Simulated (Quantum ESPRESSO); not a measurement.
# BAs (F-43m): zone-centre phonons

Which modes does BAs (F-43m) have at the zone centre?

Calculated with Quantum ESPRESSO 7.5; DFT LDA, scalar-relativistic, plane waves, GBRV ultrasoft pseudopotentials.

### Step 1. Set-up

Symmetry: F-43m, No. 216, cubic system. The conventional cell has a = 4.777 Å, b = 4.777 Å, c = 4.777 Å, α = 90.00°, β = 90.00°, γ = 90.00°. B has 4 As at 2.07 Å nearest. Nearest to As lie 4 B at 2.07 Å. Farther neighbours are not listed.

### Step 2. A first look

Before anything dear is run, a loose run with smearing shows whether this is a metal and how far the cell is from rest.

File probe.in:

```
&CONTROL
  calculation = 'scf'
  prefix      = 'x'
  outdir      = './tmp'
  pseudo_dir  = './pseudo'
  tprnfor     = .true.
  tstress     = .true.
  verbosity   = 'high'
/
&SYSTEM
  ibrav       = 0
  nat         = 2
  ntyp        = 2
  ecutwfc     = 40.0
  ecutrho     = 240.0
  occupations = 'smearing'
  smearing    = 'gaussian'
  degauss     = 0.01
/
&ELECTRONS
  conv_thr         = 1.0d-07
  mixing_beta      = 0.7
  electron_maxstep = 100
/
ATOMIC_SPECIES
 B      10.8100  B.upf
 As     74.9216  As.upf
CELL_PARAMETERS angstrom
     0.000000000    2.388500000    2.388500000
     2.388500000    0.000000000    2.388500000
     2.388500000    2.388500000    0.000000000
ATOMIC_POSITIONS crystal
 B      0.000000000   0.000000000   0.000000000
 As     0.250000000   0.250000000   0.250000000
K_POINTS automatic
 6 6 6 0 0 0
```

Run with:

```sh
OMP_NUM_THREADS=1 mpirun -n 4 pw.x -nk 4 -in probe.in > probe.out
```

Log:

```text
[banners, grids, parts of the stress and lines that vanish by symmetry left out]
Program PWSCF v.7.5
     Message from routine setup:
     using ibrav=0 with symmetry is DISCOURAGED, use correct ibrav instead
[...]
kinetic-energy cutoff     =      40.0000  Ry
     charge density cutoff     =     240.0000  Ry
     scf convergence threshold =      1.0E-07
[...]
Exchange-correlation= SLA  PZ   NOGX NOGC
                           (   1   1   0   0   0   0   0)
[...]
24 Sym. Ops. (no inversion) found
[...]
(     0          1          0      )
                  (     0          0          1      )
[...]
( -0.0000000  1.0000000  0.0000000 )
                  ( -0.0000000  0.0000000  1.0000000 )
[...]
(     1          0         -1      )
                  (     0          0         -1      )
[...]
(  0.0000000  1.0000000 -0.0000000 )
[...]
(     1         -1          0      )
                  (     0         -1          0      )
[...]
(  0.0000000 -0.0000000  1.0000000 )
                  (  0.0000000 -1.0000000  0.0000000 )
[...]
number of k points=    16  Gaussian smearing, width (Ry)=  0.0100
[...]
End of self-consistent calculation
[...]
the Fermi energy is     8.9632 ev
!    total energy              =     -46.19060100 Ry
[...]
convergence has been achieved in   6 iterations
[...]
atom    1 type  1   force =     0.00000000    0.00000000    0.00000000
     atom    2 type  2   force =     0.00000000    0.00000000   -0.00000000
[...]
Total force =     0.000000     Total SCF correction =     0.000000
[...]
total   stress  (Ry/bohr**3)                   (kbar)     P=      -25.50
[...]
XML data file, charge density, pseudopotentials, collected wavefunctions

   JOB DONE.
```

It took 1.2 s on 4 MPI ranks of Arm Neoverse V2, shared host.

Numbers from this step:

- volume per atom: 13.63 Å³
- pressure: -2.55 GPa
- gap on the k-mesh: 1.222 eV

A gap of 1.2 eV opens on this mesh, so the crystal is taken as an insulator; the start stands at -2.5 GPa.

### Step 3. Relaxation

Frequencies change by per cents with a per cent of volume, so the structure is first brought to rest at this level of theory.

File relax.in:

```
&CONTROL
  calculation   = 'vc-relax'
  prefix        = 'x'
  outdir        = './tmp'
  pseudo_dir    = './pseudo'
  tprnfor       = .true.
  tstress       = .true.
  forc_conv_thr = 2.0d-05
  etot_conv_thr = 1.0d-07
  nstep         = 40
/
&SYSTEM
  ibrav       = 0
  nat         = 2
  ntyp        = 2
  ecutwfc     = 40.0
  ecutrho     = 240.0
  occupations = 'fixed'
  nbnd        = 6
/
&ELECTRONS
  conv_thr         = 1.0d-11
  mixing_beta      = 0.7
  electron_maxstep = 100
/
&IONS
/
&CELL
  press_conv_thr = 0.2
/
ATOMIC_SPECIES
 B      10.8100  B.upf
 As     74.9216  As.upf
CELL_PARAMETERS angstrom
     0.000000000    2.388500000    2.388500000
     2.388500000    0.000000000    2.388500000
     2.388500000    2.388500000    0.000000000
ATOMIC_POSITIONS crystal
 B      0.000000000   0.000000000   0.000000000
 As     0.250000000   0.250000000   0.250000000
K_POINTS automatic
 8 8 8 0 0 0
```

Run with:

```sh
OMP_NUM_THREADS=1 mpirun -n 4 pw.x -nk 4 -in relax.in > relax.out
```

Log:

```text
[banners, grids, parts of the stress and lines that vanish by symmetry left out]
[banner, memory and clock lines left out]
Program PWSCF v.7.5

[...]
kinetic-energy cutoff     =      40.0000  Ry
     charge density cutoff     =     240.0000  Ry
     scf convergence threshold =      1.0E-11
[...]
energy convergence thresh.=      1.0E-07
     force convergence thresh. =      2.0E-05
     press convergence thresh. =      2.0E-01
     Exchange-correlation= SLA  PZ   NOGX NOGC
                           (   1   1   0   0   0   0   0)
[...]
24 Sym. Ops. (no inversion) found
[...]
number of k points=    29
[...]
End of self-consistent calculation
[...]
highest occupied, lowest unoccupied level (ev):     8.3689    9.5036
!    total energy              =     -46.19184262 Ry
[...]
convergence has been achieved in  10 iterations
[...]
atom    1 type  1   force =     0.00000000    0.00000000    0.00000000
     atom    2 type  2   force =     0.00000000    0.00000000    0.00000000
     Total force =     0.000000     Total SCF correction =     0.000000
[...]
total   stress  (Ry/bohr**3)                   (kbar)     P=      -25.91
[...]
number of bfgs steps    =   0
[...]
CELL_PARAMETERS (angstrom)
[...]
ATOMIC_POSITIONS (crystal)
B                0.0000000000        0.0000000000        0.0000000000
As               0.2500000000        0.2500000000        0.2500000000
[...]
New effective cutoffs (rho, wfc):  240.46   40.35
[...]
End of self-consistent calculation
[...]
highest occupied, lowest unoccupied level (ev):     8.5480    9.6716
!    total energy              =     -46.19211712 Ry
[...]
convergence has been achieved in   8 iterations
[...]
atom    1 type  1   force =     0.00000000   -0.00000000    0.00000000
     atom    2 type  2   force =    -0.00000000    0.00000000   -0.00000000
     Total force =     0.000000     Total SCF correction =     0.000000
[...]
total   stress  (Ry/bohr**3)                   (kbar)     P=       -7.26
[...]
number of bfgs steps    =   1
[...]
CELL_PARAMETERS (angstrom)
[...]
ATOMIC_POSITIONS (crystal)
B               -0.0000000000        0.0000000000       -0.0000000000
As               0.2500000000        0.2500000000        0.2500000000
[...]
New effective cutoffs (rho, wfc):  241.28   40.49
[...]
End of self-consistent calculation
[...]
highest occupied, lowest unoccupied level (ev):     8.6177    9.7370
!    total energy              =     -46.19213735 Ry
[...]
convergence has been achieved in  10 iterations
[...]
atom    1 type  1   force =     0.00000000    0.00000000    0.00000000
     atom    2 type  2   force =     0.00000000    0.00000000    0.00000000
     Total force =     0.000000     Total SCF correction =     0.000000
[...]
total   stress  (Ry/bohr**3)                   (kbar)     P=        0.21
[...]
number of bfgs steps    =   2
[...]
CELL_PARAMETERS (angstrom)
[...]
ATOMIC_POSITIONS (crystal)
B               -0.0000000000        0.0000000000       -0.0000000000
As               0.2500000000        0.2500000000        0.2500000000
[...]
New effective cutoffs (rho, wfc):  241.26   40.49
[...]
End of self-consistent calculation
[...]
highest occupied, lowest unoccupied level (ev):     8.6157    9.7351
!    total energy              =     -46.19213737 Ry
[...]
convergence has been achieved in   6 iterations
[...]
atom    1 type  1   force =    -0.00000000   -0.00000000   -0.00000000
     atom    2 type  2   force =     0.00000000    0.00000000    0.00000000
     Total force =     0.000000     Total SCF correction =     0.000000
[...]
total   stress  (Ry/bohr**3)                   (kbar)     P=       -0.00
[...]
bfgs converged in   4 scf cycles and   3 bfgs steps
[...]
End of BFGS Geometry Optimization
     Final enthalpy           =     -46.1921373717 Ry
     File ./tmp/x.bfgs deleted, as requested
[...]
CELL_PARAMETERS (angstrom)
[...]
ATOMIC_POSITIONS (crystal)
B               -0.0000000000        0.0000000000       -0.0000000000
As               0.2500000000        0.2500000000        0.2500000000
[...]
Final scf calculation at the relaxed structure.
[...]
kinetic-energy cutoff     =      40.0000  Ry
     charge density cutoff     =     240.0000  Ry
     scf convergence threshold =      1.0E-13
[...]
press convergence thresh. =      2.0E-01
     Exchange-correlation= SLA  PZ   NOGX NOGC
                           (   1   1   0   0   0   0   0)
[...]
24 Sym. Ops. (no inversion) found
[...]
number of k points=    29
[...]
End of self-consistent calculation
[...]
highest occupied, lowest unoccupied level (ev):     8.6157    9.7352
!    total energy              =     -46.19212371 Ry
[...]
convergence has been achieved in  19 iterations
[...]
atom    1 type  1   force =    -0.00000000   -0.00000000   -0.00000000
     atom    2 type  2   force =    -0.00000000    0.00000000    0.00000000
     Total force =     0.000000     Total SCF correction =     0.000000
[...]
total   stress  (Ry/bohr**3)                   (kbar)     P=       -0.06
[...]
XML data file, charge density, pseudopotentials, collected wavefunctions
```

Elapsed: 4.8 s, on 4 MPI ranks.

The steps of the relaxation:

| step | energy less that of the first step (eV) | largest force (eV/Å) | pressure (GPa) | volume (Å³) |
| --- | --- | --- | --- | --- |
| 1 | 0.0000 | 0.0000 | -2.59 | 27.25 |
| 2 | -0.0037 | 0.0000 | -0.73 | 26.89 |
| 3 | -0.0040 | 0.0000 | 0.02 | 26.76 |
| 4 | -0.0040 | 0.0000 | 0.00 | 26.76 |
| 5 | -0.0038 | 0.0000 | -0.01 | 26.76 |

| conventional cell, symmetrised | before | after | change |
| --- | --- | --- | --- |
| a (Å) | 4.777 | 4.748 | -0.6 % |
| b (Å) | 4.777 | 4.748 | -0.6 % |
| c (Å) | 4.777 | 4.748 | -0.6 % |
| volume (Å³/atom) | 13.63 | 13.38 | -1.8 % |

Final coordinates:

```xyz
2
Lattice="0.0000 2.3740 2.3740 2.3740 0.0000 2.3740 2.3740 2.3740 0.0000" Properties=species:S:1:pos:R:3 pbc="T T T"
B     0.0000    0.0000    0.0000
As    1.1870    1.1870    1.1870
```

The last row of the table of steps is pw.x's closing run on a basis chosen anew for the final cell, so its energy can jump.

Read from the output:

```yaml
volume_per_atom: 13.38 Å³
pressure: -0.006000 GPa
gap_on_the_k_mesh: 1.120 eV
```

The volume changes by -1.8 % from the cell with which this run began.

### Step 4. Ground state

The response is built on this ground state, so it is converged far tighter than an energy would need. With a gap, occupations are fixed, which also allows the response to an electric field.

File scf.in:

```
&CONTROL
  calculation = 'scf'
  prefix      = 'x'
  outdir      = './tmp'
  pseudo_dir  = './pseudo'
  tprnfor     = .true.
  tstress     = .true.
/
&SYSTEM
  ibrav       = 0
  nat         = 2
  ntyp        = 2
  ecutwfc     = 40.0
  ecutrho     = 240.0
  occupations = 'fixed'
  nbnd        = 6
/
&ELECTRONS
  conv_thr         = 1.0d-12
  mixing_beta      = 0.7
  electron_maxstep = 100
/
ATOMIC_SPECIES
 B      10.8100  B.upf
 As     74.9216  As.upf
CELL_PARAMETERS angstrom
     0.000000000    2.374049453    2.374049453
     2.374049453    0.000000000    2.374049453
     2.374049453    2.374049453    0.000000000
ATOMIC_POSITIONS crystal
 B      0.000000000   0.000000000   0.000000000
 As     0.250000000   0.250000000   0.250000000
K_POINTS automatic
 8 8 8 0 0 0
```

Run with:

```sh
OMP_NUM_THREADS=1 mpirun -n 4 pw.x -nk 4 -in scf.in > scf.out
```

Log:

```text
[banners, grids, parts of the stress and lines that vanish by symmetry left out]
[banner, memory and clock lines left out]
Program PWSCF v.7.5

[...]
kinetic-energy cutoff     =      40.0000  Ry
     charge density cutoff     =     240.0000  Ry
     scf convergence threshold =      1.0E-12
[...]
Exchange-correlation= SLA  PZ   NOGX NOGC
                           (   1   1   0   0   0   0   0)
[...]
24 Sym. Ops. (no inversion) found
[...]
number of k points=    29
[...]
End of self-consistent calculation
[...]
highest occupied, lowest unoccupied level (ev):     8.6157    9.7352
!    total energy              =     -46.19212371 Ry
[...]
convergence has been achieved in  13 iterations
[...]
atom    1 type  1   force =     0.00000000    0.00000000   -0.00000000
     atom    2 type  2   force =     0.00000000    0.00000000    0.00000000
     Total force =     0.000000     Total SCF correction =     0.000000
[...]
total   stress  (Ry/bohr**3)                   (kbar)     P=       -0.06
[...]
XML data file, charge density, pseudopotentials, collected wavefunctions
```

Wall time 1.8 s (4 MPI ranks).

The cell stands at -0.0060 GPa, close enough for phonons.

[end of part 1 of 2]

[Host names and launcher messages were left out of these logs when they were recorded.]

[Logs are printed without paths, hosts, clocks, repeated set-up lines and the standing remarks that a program may print on its own settings, such as how far it seeks lower states.]

[Hosts, paths, dates, database ids (printed as entryN), source tags and the programs' standing remarks are cut or masked in the printed files.]
